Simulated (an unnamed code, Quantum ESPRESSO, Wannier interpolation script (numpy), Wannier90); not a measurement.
# Berry curvature and Hall response of VRu, part 3 of 3

Wanted: a Wannier model of VRu with spin–orbit coupling, checked against the run, and its Hall response.

unnamed code; PBE, plane waves, spinors with spin–orbit coupling; Wannier interpolation.

So far. Step 4 (Sums over the zone): On the meshes from coarse to fine the spin Hall component z:xy at 100 K reads 93, 107 and 111 (hbar/e) S/cm. The last step changes it by about 4 %.

## (5) A changed input

Level of this step: Wannier interpolation of PBE plane-wave DFT on spinors with spin-orbit coupling, norm-conserving fully relativistic potentials; rigid bands, intrinsic parts; majority spin along the axis (Wannier interpolation script (numpy)).

One choice of the model is changed to see whether the results hang on it: a narrow outer window.

The input, berry.in:

```
seed = w
model = projections
fermi_energy = 20.96642
temperature = 100
threads = 2
electrons = 13
moments = -0.000 0.000 0.227  -0.000 0.000 0.015
meshes = 20 20 20  40 40 40
reduce_mesh = true
frozen_window = 12.78 23.97
subspace_iterations = 15
spread_steps = 150
start = atomic
broadening = 0.05
outer_window = 12.78 41.73
bands_file = bands.tsv
path = 0 0 0  0 0.5 0  0.5 0.5 0  0 0 0  0 0 0.5  0 0.5 0.5
check_window = 1.5
```

The run is started by

```sh
python berry.py berry.in
```

The log of the run:

```text
Wannier interpolation of Berry-phase quantities

 bands 87, functions 36, k-points 125 (5 5 5), neighbours 6
 states in the outer window: 36 to 40; frozen: 20 to 24
 subspace: Omega_I = 40.4530 A^2 after 15 iterations; least singular value of the projections 8.96e-13; spread descent 150 steps; share on the trial orbitals 0.9844
 total spread 82.5655 A^2
   n      centre (A)                     spread (A^2)
   1    1.4856    1.4685    1.5392     2.8558
   2    1.4726    1.4702    1.6430     2.8805
   3    1.4682    1.4642    1.7240     4.7146
   4    1.4827    1.4774    1.3128     4.6842
   5    1.4486    1.4737    1.5743     4.3250
   6    1.4692    1.4598    1.5644     4.3630
[...]
sums are averaged over 16 operations of the point group (8 with time reversal)
 Fermi level of the model for 13 electrons at 100 K: 20.9855 eV (+19 meV from the typed one)

 bands on the path within 1.5 eV of the Fermi level: miss against the run's own, r.m.s. 71.0 meV, largest 380 meV (1203 levels)
 model ready after 30 s

 anomalous Hall conductivity at the Fermi level (S/cm)
   mesh            T = 0: yz          zx          xy    |  T: yz          zx          xy       seconds   points summed
   20   20   20          0.0         0.0      -239.5  |         0.0         0.0      -222.7      12.0      8000
   40   40   40          0.0         0.0     -1655.5  |         0.0         0.0      -391.3      14.2      9375
 mesh 20 20 20: spin Hall z:xy x:yz y:zx     138.0     220.7      37.8; orbital    5202.7    4782.8    3750.5; Nernst   0.000   0.000   1.752
 mesh 40 40 40: spin Hall z:xy x:yz y:zx      75.5     176.7      23.6; orbital    5270.3    4936.3    3702.4; Nernst   0.000   0.000  -3.716
 largest part removed by the averaging on the shifted mesh 20 20 20 (noise of model and mesh): ahc 145, shc 203, ohc 683

 at the Fermi level, T = 100 K: states below 12.999, density of states 3.902 /eV a cell
 anomalous Nernst conductivity yz zx xy (A/(m K)):     0.000     0.000    -3.716
 plasma energies xx yy zz (eV):    6.224    6.224    5.772
 spin moment of the model (muB):    0.000    0.000    0.315
 orbital moment about the atoms (muB):   0.0000   0.0000  -0.0016
 spin Hall conductivity ((hbar/e) S/cm); rows current, columns field
   x         0.0        0.0        0.0
             0.0        0.0      176.7
             0.0      -23.6        0.0
   y         0.0        0.0     -176.7
             0.0        0.0        0.0
            23.6        0.0        0.0
   z         0.0       75.5        0.0
           -75.5        0.0        0.0
             0.0        0.0        0.0
 orbital (atom-centred) Hall conductivity ((hbar/e) S/cm); rows current, columns field
   x         0.0        0.0        0.0
             0.0        0.0     4936.3
             0.0    -3702.4        0.0
   y         0.0        0.0    -4936.3
             0.0        0.0        0.0
          3702.4        0.0        0.0
   z         0.0     5270.3        0.0
         -5270.3        0.0        0.0
             0.0        0.0        0.0
[...]
done after 56 s
```

The job ended after 57 s (2 threads of Arm Neoverse V1, shared host; peak memory 0.57 GiB).

Numbers from this step:

* gauge-invariant spread: 40.45 Å²
* miss along the path near the Fermi energy, r.m.s.: 0.07103 eV
* miss along the path near the Fermi energy, largest: 0.3805 eV
* total spread: 82.57 Å²

The miss along the path goes from 27 to 71 meV r.m.s. That is beyond the limits, so its sums don't count.

## (6) A changed input

One choice of the model is changed to see whether the results hang on it: neither subspace iterations nor spread descent (projections alone).

Edit berry.in of step 5 so:

```diff
@@ -9,8 +9,8 @@
 reduce_mesh = true
+outer_window = 12.78 64.70
 frozen_window = 12.78 23.97
-subspace_iterations = 15
-spread_steps = 150
 start = atomic
 broadening = 0.05
-outer_window = 12.78 41.73
+spread_steps = 0
+subspace_iterations = 0
 bands_file = bands.tsv
```

The run is started by

```sh
python berry.py berry.in
```

The log of the run:

```text
Wannier interpolation of Berry-phase quantities

 bands 87, functions 36, k-points 125 (5 5 5), neighbours 6
 states in the outer window: 64 to 70; frozen: 20 to 24
 subspace: Omega_I = 31.6379 A^2 [...]; least singular value of the projections 3.75e-02; [...]; share on the trial orbitals 0.9990
 total spread 57.0590 A^2
   n      centre (A)                     spread (A^2)
   1    1.4720    1.4720    1.5630     2.7714
   2    1.4720    1.4720    1.5630     2.7747
   3    1.4720    1.4720    1.5630     2.4784
   4    1.4720    1.4720    1.5630     2.4825
   5    1.4720    1.4720    1.5630     2.4061
   6    1.4720    1.4720    1.5630     2.4138
[...]
sums are averaged over 16 operations of the point group (8 with time reversal)
 Fermi level of the model for 13 electrons at 100 K: 20.9747 eV (+8 meV from the typed one)

 bands on the path within 1.5 eV of the Fermi level: miss against the run's own, r.m.s. 41.6 meV, largest 328 meV (1197 levels)
 model ready after 5 s

 anomalous Hall conductivity at the Fermi level (S/cm)
   mesh            T = 0: yz          zx          xy    |  T: yz          zx          xy       seconds   points summed
   20   20   20          0.0         0.0      -358.9  |         0.0         0.0      -351.1      11.9      8000
   40   40   40          0.0         0.0      -555.4  |         0.0         0.0      -366.1      14.1      9375
 mesh 20 20 20: spin Hall z:xy x:yz y:zx     101.5    -546.4    -382.1; orbital    5433.1    4022.5    3850.6; Nernst   0.000   0.000   0.594
 mesh 40 40 40: spin Hall z:xy x:yz y:zx     133.2    -307.2    -178.8; orbital    5395.6    4263.2    4042.9; Nernst   0.000   0.000   1.378
 largest part removed by the averaging on the shifted mesh 20 20 20 (noise of model and mesh): ahc 74, shc 481, ohc 560

 at the Fermi level, T = 100 K: states below 12.997, density of states 3.626 /eV a cell
 anomalous Nernst conductivity yz zx xy (A/(m K)):     0.000     0.000     1.378
 plasma energies xx yy zz (eV):    6.281    6.281    5.629
 spin moment of the model (muB):    0.000    0.000    0.301
 orbital moment about the atoms (muB):   0.0000   0.0000  -0.0015
 spin Hall conductivity ((hbar/e) S/cm); rows current, columns field
   x         0.0        0.0        0.0
             0.0        0.0     -307.2
             0.0      178.8        0.0
   y         0.0        0.0      307.2
             0.0        0.0        0.0
          -178.8        0.0        0.0
   z         0.0      133.2        0.0
          -133.2        0.0        0.0
             0.0        0.0        0.0
 orbital (atom-centred) Hall conductivity ((hbar/e) S/cm); rows current, columns field
   x         0.0        0.0        0.0
             0.0        0.0     4263.2
             0.0    -4042.9        0.0
   y         0.0        0.0    -4263.2
             0.0        0.0        0.0
          4042.9        0.0        0.0
   z         0.0     5395.6        0.0
         -5395.6        0.0        0.0
             0.0        0.0        0.0
[...]
done after 31 s
```

Run time: 32 s. Hardware: 2 threads; peak memory 0.57 GiB.

Read from the output:

| Quantity | Value |
| --- | --- |
| gauge-invariant spread | 31.64 Å² |
| miss along the path near the Fermi energy, r.m.s. | 0.04159 eV |
| miss along the path near the Fermi energy, largest | 0.3281 eV |
| total spread | 57.06 Å² |

On the same mesh the Hall value goes from -659 to -366 S/cm, a change of 44 %, on a mesh that isn't converged, so noise and choice aren't told apart. The Nernst value goes from -4.4 to 1.4 A/(m K).

## (7) Outcome

| Property | Result |
| --- | --- |
| state | ferromagnetic |
| anomalous Hall conductivity at 100 K (yz, zx, xy) | 0, 0, -358 S/cm |
| anomalous Nernst conductivity at 100 K | 0, 0, 1.9 A/(m K), in doubt |
| spin Hall conductivity z:xy (spin:current,field) at 100 K | 111 (hbar/e) S/cm |
| Wannier functions | 36, miss along the path 27 meV r.m.s. near the Fermi energy |

At 100 K the intrinsic Hall conductivity along the spin axis is -358 S/cm (in doubt, see below). The spin Hall conductivity z:xy is 111 (hbar/e) S/cm (in doubt, see below). Within ±1.0 eV this spin Hall component is largest in size, about 958, with the Fermi energy shifted by 0.95 eV; away from zero shift the mesh wasn't checked. In doubt: the Hall value (not converged in the mesh), the Nernst value (not converged in the mesh) and the spin Hall value (on the coarsest mesh the averaging over the point group removed a part that isn't small against it). A shift of the Fermi energy by ±0.1 eV moves the largest component between -1145 and -0.1 S/cm, so doping, disorder or another functional can change it much. The curve is so steep there that the model's miss of 27 meV alone stands for about 272 S/cm. The curvature on the map reaches about 80 Å². In the results only the spin Hall component with the spin along the moments is given; where spin–orbit splittings are small, it also hangs on the damping of close pairs (0.02 eV here). Only the intrinsic part is computed; wherever there are carriers, scattering adds side-jump and skew parts of either sign. The moments ended far under the typed ones, so the state and its Hall response may hang strongly on the settings.

[Logs and program files are shortened in this print: banners, set-up blocks, solver, clock and traceback lines can be left out without a mark of their own.]

[Logs are printed without paths, hosts, clocks, repeated set-up lines and the standing remarks that a program may print on its own settings, such as how far it seeks lower states.]

[Hosts, paths, dates, database ids (printed as entryN), source tags and the programs' standing remarks are cut or masked in the printed files.]

[Where a cell is said to come from a database of computed structures, the database is the Materials Project.]

[Lattice constants of own cells that a recipe calls measured were typed without a cited source.]

[This study's Quantum ESPRESSO runs used version 7.5.]
